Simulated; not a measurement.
# The substitutional impurity I_Cl in SrCl2 (Fm-3m) at charge 0, part 2 of 2

One charge state (0) of a substitutional impurity in SrCl2 (Fm-3m), run in a cell of 54 host atoms with 1 Cl taken out and 1 I put in.

Plane-wave PAW DFT, PBEsol; relaxation and single points of a defect supercell.

So far: Set-up; Relaxing the atoms, PBEsol.

## 3. Levels and charges at this geometry

Level of this step: plane-wave PAW DFT, PBEsol; single point of a neutral defect supercell on the structure relaxed with PBEsol.

The relaxed structure is kept and the sampling changed to a 2×2×2 shifted mesh. This run also reports how far each state near the gap is spread.

The sampling is now a 2×2×2 shifted mesh.

q0.point/input.yaml reads:

```yaml
crystal:
  checkpoint: "../q0.relax.run"
  host: checkpoint
basis:
  ecutwfc: 420
  xc_grid: 2
hamiltonian:
  xc: pbesol
kpoints:
  mp_grid: { grid: [2, 2, 2], shift: [0.5, 0.5, 0.5] }
scf:
  occupations: { method: fermi_dirac, width: 0.01 }
  max_iter: 60
output:
  forces: true
  eigenvalues: true
  charged_corrections:
    epsilon: 3.02
    static_epsilon: 7.8
    defect_position: [0.625, 0.416667, 0.416667]
  eigenstates: { localisation: true }
  populations: true
  band_densities: [{ bands: [v1, v1] }, { bands: [c1, c1] }]
  write_density: true
  write_potential: true
  volumetric_format: npy
checkpoint:
  read: "../q0.relax.run"
  write: "../q0.point.run"
  compress: false
  write_wavefunctions: false
  write_every: 100000
```

Command:

```console
$ dft run input.yaml --threads 4 --pin off --max-ram 7536MiB --backend cpu --events-out ev --progress --plain --runs-dir out
```

Numbers of over 12 decimals in the logs are rounded to 6 here.

The program printed:

```text
[...]
crystal.checkpoint: the structure is that of <dir>, a `relax` run, at its step 5: its result, under pbesol at a charge of 0 e; 54 atoms read, 0 with a starting moment; crystal.structure_sha256 for this input is
[...]
Crystal: 54 atoms, lattice volume = 1483.219 Å³
Basis set: ecut = 420 eV, 29085 PW (Γ), exchange–correlation on 144×200×200 points (8 copies of the dense FFT grid, shifted against one another)
Bands: 275, of which v1, the nominal top of the filled ones, is band 221 counted from 1 (220 counted from 0)
Symmetry: 1 space group operations
[...]
k-points: 4 of 8 (time reversal used)
[...]
SCF iter   4: F=-107554.340470 eV  HF=-107554.340469 eV  |F-HF|=7.79e-8  |Δ(HF+E_count)|=   4.58e-7  Δρ=9.66e-7  dr2=2.78e-8  ethr=2.26e-11  ⟨swp⟩=14.5  Hψ=9426  notcnv=0
SCF 1 converged in 4 iterations: F = -107554.340470 eV  dr2 = 2.78e-8
[...]
SCF converged after 4 iterations
Free energy (F): -107554.340470 eV
[...]
Internal energy: -107554.340470 eV  (E = F + TS)
E sigma→0 (E₀):  -107554.340470 eV
Fermi energy:    6.376976 eV
[...]
--- Forces (eV/Å), atoms counted from 1 ---
  atom   1  Sr    -0.00987358     0.00396253     0.00265454
  atom   2  Cl     0.00375248     0.00145097     0.00201506
  [... 2 atoms left out ...]
  atom   5  Cl     0.00135906     0.00028605     0.00551523
  [... 5 atoms left out ...]
  atom  11  Cl     0.00326830     0.00485777     0.00224562
  [... 1 atom left out ...]
  atom  13  Sr    -0.00132155     0.00118835     0.00559416
  [... 15 atoms left out ...]
  atom  29  Cl     0.01276641     0.00342836     0.00400903
  [... 2 atoms left out ...]
  atom  32  Cl     0.00426997     0.00290729     0.00185393
  [... 5 atoms left out ...]
  atom  38  Cl     0.00137245     0.00261215     0.00319684
  [... 1 atom left out ...]
  atom  40  Sr    -0.00052500    -0.00257477    -0.00154634
  [... 1 atom left out ...]
  atom  42  I     -0.02073559    -0.00809489    -0.01330740
  atom  43  Sr     0.00141759     0.00144623    -0.00028778
  [... 5 atoms left out ...]
  atom  49  Sr    -0.00190518    -0.00084484     0.00034416
  [... 5 atoms left out ...]
  max |Σ_I F_I| component: 7.48e-6 eV/Å
--- Band table (eV) ---
[...]
[... further k-points left out ...]
--- Löwdin populations: 54 sites ---
  site symbol       q [e]
     0     Sr      8.3627
     1     Cl      7.7112
  [... 2 atoms left out ...]
     4     Cl      7.7179
  [... 5 atoms left out ...]
    10     Cl      7.7179
  [... 1 atom left out ...]
    12     Sr      8.3704
  [... 15 atoms left out ...]
    28     Cl      7.7167
  [... 2 atoms left out ...]
    31     Cl      7.7184
  [... 5 atoms left out ...]
    37     Cl      7.7184
  [... 1 atom left out ...]
    39     Sr      8.3706
  [... 1 atom left out ...]
    41      I     17.6286
    42     Sr      8.3701
  [... 5 atoms left out ...]
    48     Sr      8.3701
  [... 5 atoms left out ...]
  spilling = 0.008630 (of n_electrons = 442.000000)
--- Band densities, each state counted as filled ---
  window                                       electrons  max residual (eV)  cut levels
  bands: [v1, v1]                               2.000000             1.3e-9           0
  bands: [c1, c1]                               2.000000             3.1e-4           0
```

Run time: 1.7 min. Hardware: 4 threads of Arm Neoverse V2, shared host; peak memory 5.4 GiB.

In the SCF lines HF is the Harris–Foulkes energy and dr2 the Hartree energy of the density residual, in eV; the loop may stop once dr2 is under the threshold and the program's other checks hold. Hψ counts applications of the Hamiltonian.

Under PBEsol at a 2×2×2 shifted mesh the largest force component on this structure is 0.02 eV/Å.

States next to the filling edge at the first k-point, on the run's own zero (eigenstates.tsv). The participation number counts the atoms that a state is spread over, of 54; bands count from 0.

```tsv
spin	band	energy (eV)	occupation	participation	largest share on	share
both	215	3.232	2.00	26.3	Cl38	0.05
both	216	3.283	2.00	34.3	Cl27	0.05
both	217	3.298	2.00	35.1	Cl14	0.04
both	218	3.818	2.00	3.4	I42	0.50
both	219	3.847	2.00	3.8	I42	0.48
both	220	3.849	2.00	3.8	I42	0.48
both	221	9.004	0.00	53.1	Cl15	0.02
both	222	9.145	0.00	43.6	Sr40	0.05
both	223	9.146	0.00	34.2	Sr13	0.08
both	224	9.195	0.00	37.3	Sr43	0.05
both	225	9.210	0.00	41.7	Sr52	0.05
```

Under PBEsol at the first k-point of a 2×2×2 shifted mesh, the highest filled state is spread over 4 of 54 atoms, and the lowest empty one, 5.16 eV above it, is spread over 53 of 54 atoms.

Löwdin populations of the atoms near the centre, and their excess over far atoms of the same element, which can also hold differences between inequivalent host sites (the log counts sites from 0):

```tsv
atom	distance from the centre (Å)	electrons	excess
I42	0.03	17.629	-
Sr40	3.14	8.371	0.009
Sr13	3.15	8.370	0.008
Sr43	3.18	8.370	0.008
Sr49	3.19	8.370	0.008
Cl29	3.51	7.717	0.003
Cl32	3.52	7.718	0.004
Cl38	3.53	7.718	0.004
```

Smooth density of the highest filled band in the bc plane at fractional x = 0.625, through the centre, with atoms of Cl and I within 0.45 Å of it.

Ten steps, logarithmic in the rise over the least value, from '0' (0.00 Å⁻³) to '9' (0.11 Å⁻³), each cell a mean:
```
00000000000000000000000000000000000000000
00000000000000000000000000000000000000000
00000000000000000000000000000000000000000
00000000000000000000000000000000000000000
01100000000000000000000000000100000000000
01100000000000000000000000000100000000000
00001100000000000000000000000001100000000
00000000000000000000000000000000000000000
00000000000000000000000000000000000000000
00000000000000111000000000000000000000000
00000000000012344321000000000000000000000
00000000000123567765310000000000000000000
00000000001356668998642000000000000000000
00100000001357888999864200000000000000000
00000100000247899967875310000000000000000
00000000000014689986554310000000000000000
00000000000111246665422100000000000000000
00000000000000001232210000000000000000000
00000000000000000000000000000000000000000
00000000000000000000000000000000000000000
00000000000000001000000000000000000000000
00001000000000000000000000000000000000000
00110000000000000010000000000001110000000
00000000000000000000000000000000000000000
```
Columns run along b (14.7 Å), rows up along c (14.7 Å). Atoms in or near the plane, at fractional coordinates: Cl at (0.08, 0.08), Cl at (0.08, 0.42), Cl at (0.08, 0.75), Cl at (0.42, 0.08), I at (0.42, 0.42), Cl at (0.42, 0.75), Cl at (0.75, 0.08), Cl at (0.75, 0.42), Cl at (0.75, 0.75).

Smooth density of the lowest empty band in the bc plane at fractional x = 0.625, through the centre, with atoms of Cl and I within 0.45 Å of it.

Ten steps, logarithmic in the rise over the least value, from '0' (0.39 × 1e-3 Å⁻³) to '9' (3.83 × 1e-3 Å⁻³), each cell a mean:
```
78877667888856888765567776368877556778763
79998888899987899887677888768998777788987
67888888889987778887777777766788877777887
66667788888876566677777776655566777777766
37874578898875378744677776404775356777764
46887657899986478876578887645787645788876
67887865789997568888667898765787875678987
76664345677877776644567778765554344567787
78876557889867898765567876367876545677754
78888777889998999887667888778988766778887
67888877788888889887777778777888877777777
66666777888777788777777766666666777777666
37874467888876567655677776525785356777764
57887657899987665456678888755787766788876
67888866799998777556788999876787886689987
76665455678998887755788899887665445677887
88877667788757998876778998668887767788865
89998877899987999988788999878999888889997
77888888888987789988888888877899998888988
66677778888876566777777777765567888888877
26874467888764478645677777534775467888875
46887656889875478776578887645787756789886
66887876789987679888667888866897886689997
66664256678888766655566778776665456667887
```
Columns run along b (14.7 Å), rows up along c (14.7 Å). Atoms in or near the plane, at fractional coordinates: Cl at (0.08, 0.08), Cl at (0.08, 0.42), Cl at (0.08, 0.75), Cl at (0.42, 0.08), I at (0.42, 0.42), Cl at (0.42, 0.75), Cl at (0.75, 0.08), Cl at (0.75, 0.42), Cl at (0.75, 0.75).

Valence density in the bc plane at fractional x = 0.625, through the centre, with atoms of Cl and I within 0.45 Å of it. It is the smooth field of the valence electrons, not physical close to the nuclei.

Ten steps, logarithmic in the rise over the least value, from '0' (0 e/Å³) to '9' (14 e/Å³), each cell a mean:
```
21001110001233210011100012321000111001233
21000000000122210000000001221000000000012
11000000000001110000000000011000000000000
12210000000001222100000000012211000000001
34543200000002345431000000124444210000001
35545421000001354454200000024544531000001
13455542100001245455310000012454542100000
11234432101221112343211112211134432101222
21001110001222100011100012321001111001233
21000000000011100000000001221000000000012
10000000000001110000000000001000000000000
12210000000011222210000000012211000000001
34543200000012456532100000124444210000001
35545421000012479985210000024544531000001
13455542100001247996421000012454543100000
11234432111111123444321111111134432111222
21001110001222100111110011221101111001233
21000000000122100000000000121100000000012
11000000000001100000000000001000000000000
12210000000001222100000000012211000000001
34543200000002344431000000124444210000001
35545421000001354454200000024544531000001
13455542100001245455310000012454543100000
11234432111221112344311112211123432111222
```
Columns run along b (14.7 Å), rows up along c (14.7 Å). Atoms in or near the plane, at fractional coordinates: Cl at (0.08, 0.08), Cl at (0.08, 0.42), Cl at (0.08, 0.75), Cl at (0.42, 0.08), I at (0.42, 0.42), Cl at (0.42, 0.75), Cl at (0.75, 0.08), Cl at (0.75, 0.42), Cl at (0.75, 0.75).

From the caveats of place-levels on the PBEsol run of this state at a 2×2×2 shifted mesh, each cut to its opening words:

- charge 0: its alignment with the host at atomic sites is doubtful: the mean over the far sites moves by -0.0569 eV from their farther parts to their nearer, more than [...]
- charge 0: its displacements don't fall off away from the defect: farther atoms stand 0.023 Å off the host's places

## 4. What came out

```
charge                                                                 : 0
total moment                                                           : none, the run has no spin polarisation
energy gained in the first finished relaxation of this state as set up : 0.54 eV, from the randomly displaced start
largest displacement from the ideal sites                              : 0.19 Å
neighbours of I42                                                      : Sr 3.16, Sr 3.17, Sr 3.17, Sr 3.17, Cl 3.51, Cl 3.52, Cl 3.52, Cl 3.53, Cl 3.54, Cl 3.55 Å
move of I42 off its site                                               : 0.03 Å
highest filled state at the first k-point                              : spread over 4 of 54 atoms
lowest empty state at the first k-point                                : 5.16 eV above it, spread over 53 of 54 atoms
```

In words: At charge 0 the cell relaxes by 0.54 eV from its start (a figure that depends in part on that start) in its first finished relaxation; after the last one (PBEsol) atoms stand up to 0.19 Å from the ideal sites; at the first k-point the highest filled state is spread over 4 of 54 atoms and the lowest empty one lies 5.16 eV above it. place-levels (PBEsol) holds charge 0 at 0 μB, and puts (+1/0) at 0.29 eV and (0/−1) at 5.56 eV above the valence top, with a gap of 5.25 eV. The energy fell by 0.536 eV from the randomly displaced start; against the sites as typed, Sr49 ends farthest off, by 0.19 Å, once the mean shift is taken out. What this leaves open: PBEsol makes the gap too small and tends to spread out bound carriers; spin–orbit coupling, which can matter with heavy atoms, is left out.

[Logs are printed without paths, hosts, clocks, repeated set-up lines and the standing remarks that a program may print on its own settings, such as how far it seeks lower states.]

[Hosts, paths, dates, database ids (printed as entryN), source tags and the programs' standing remarks are cut or masked in the printed files.]

[A defect's name tells the site on which it was built; relaxed atoms can leave that site.]

[For some hosts the program warned that the k-mesh of the response run may be too coarse for force constants and the static dielectric constant; such warnings are not shown here.]
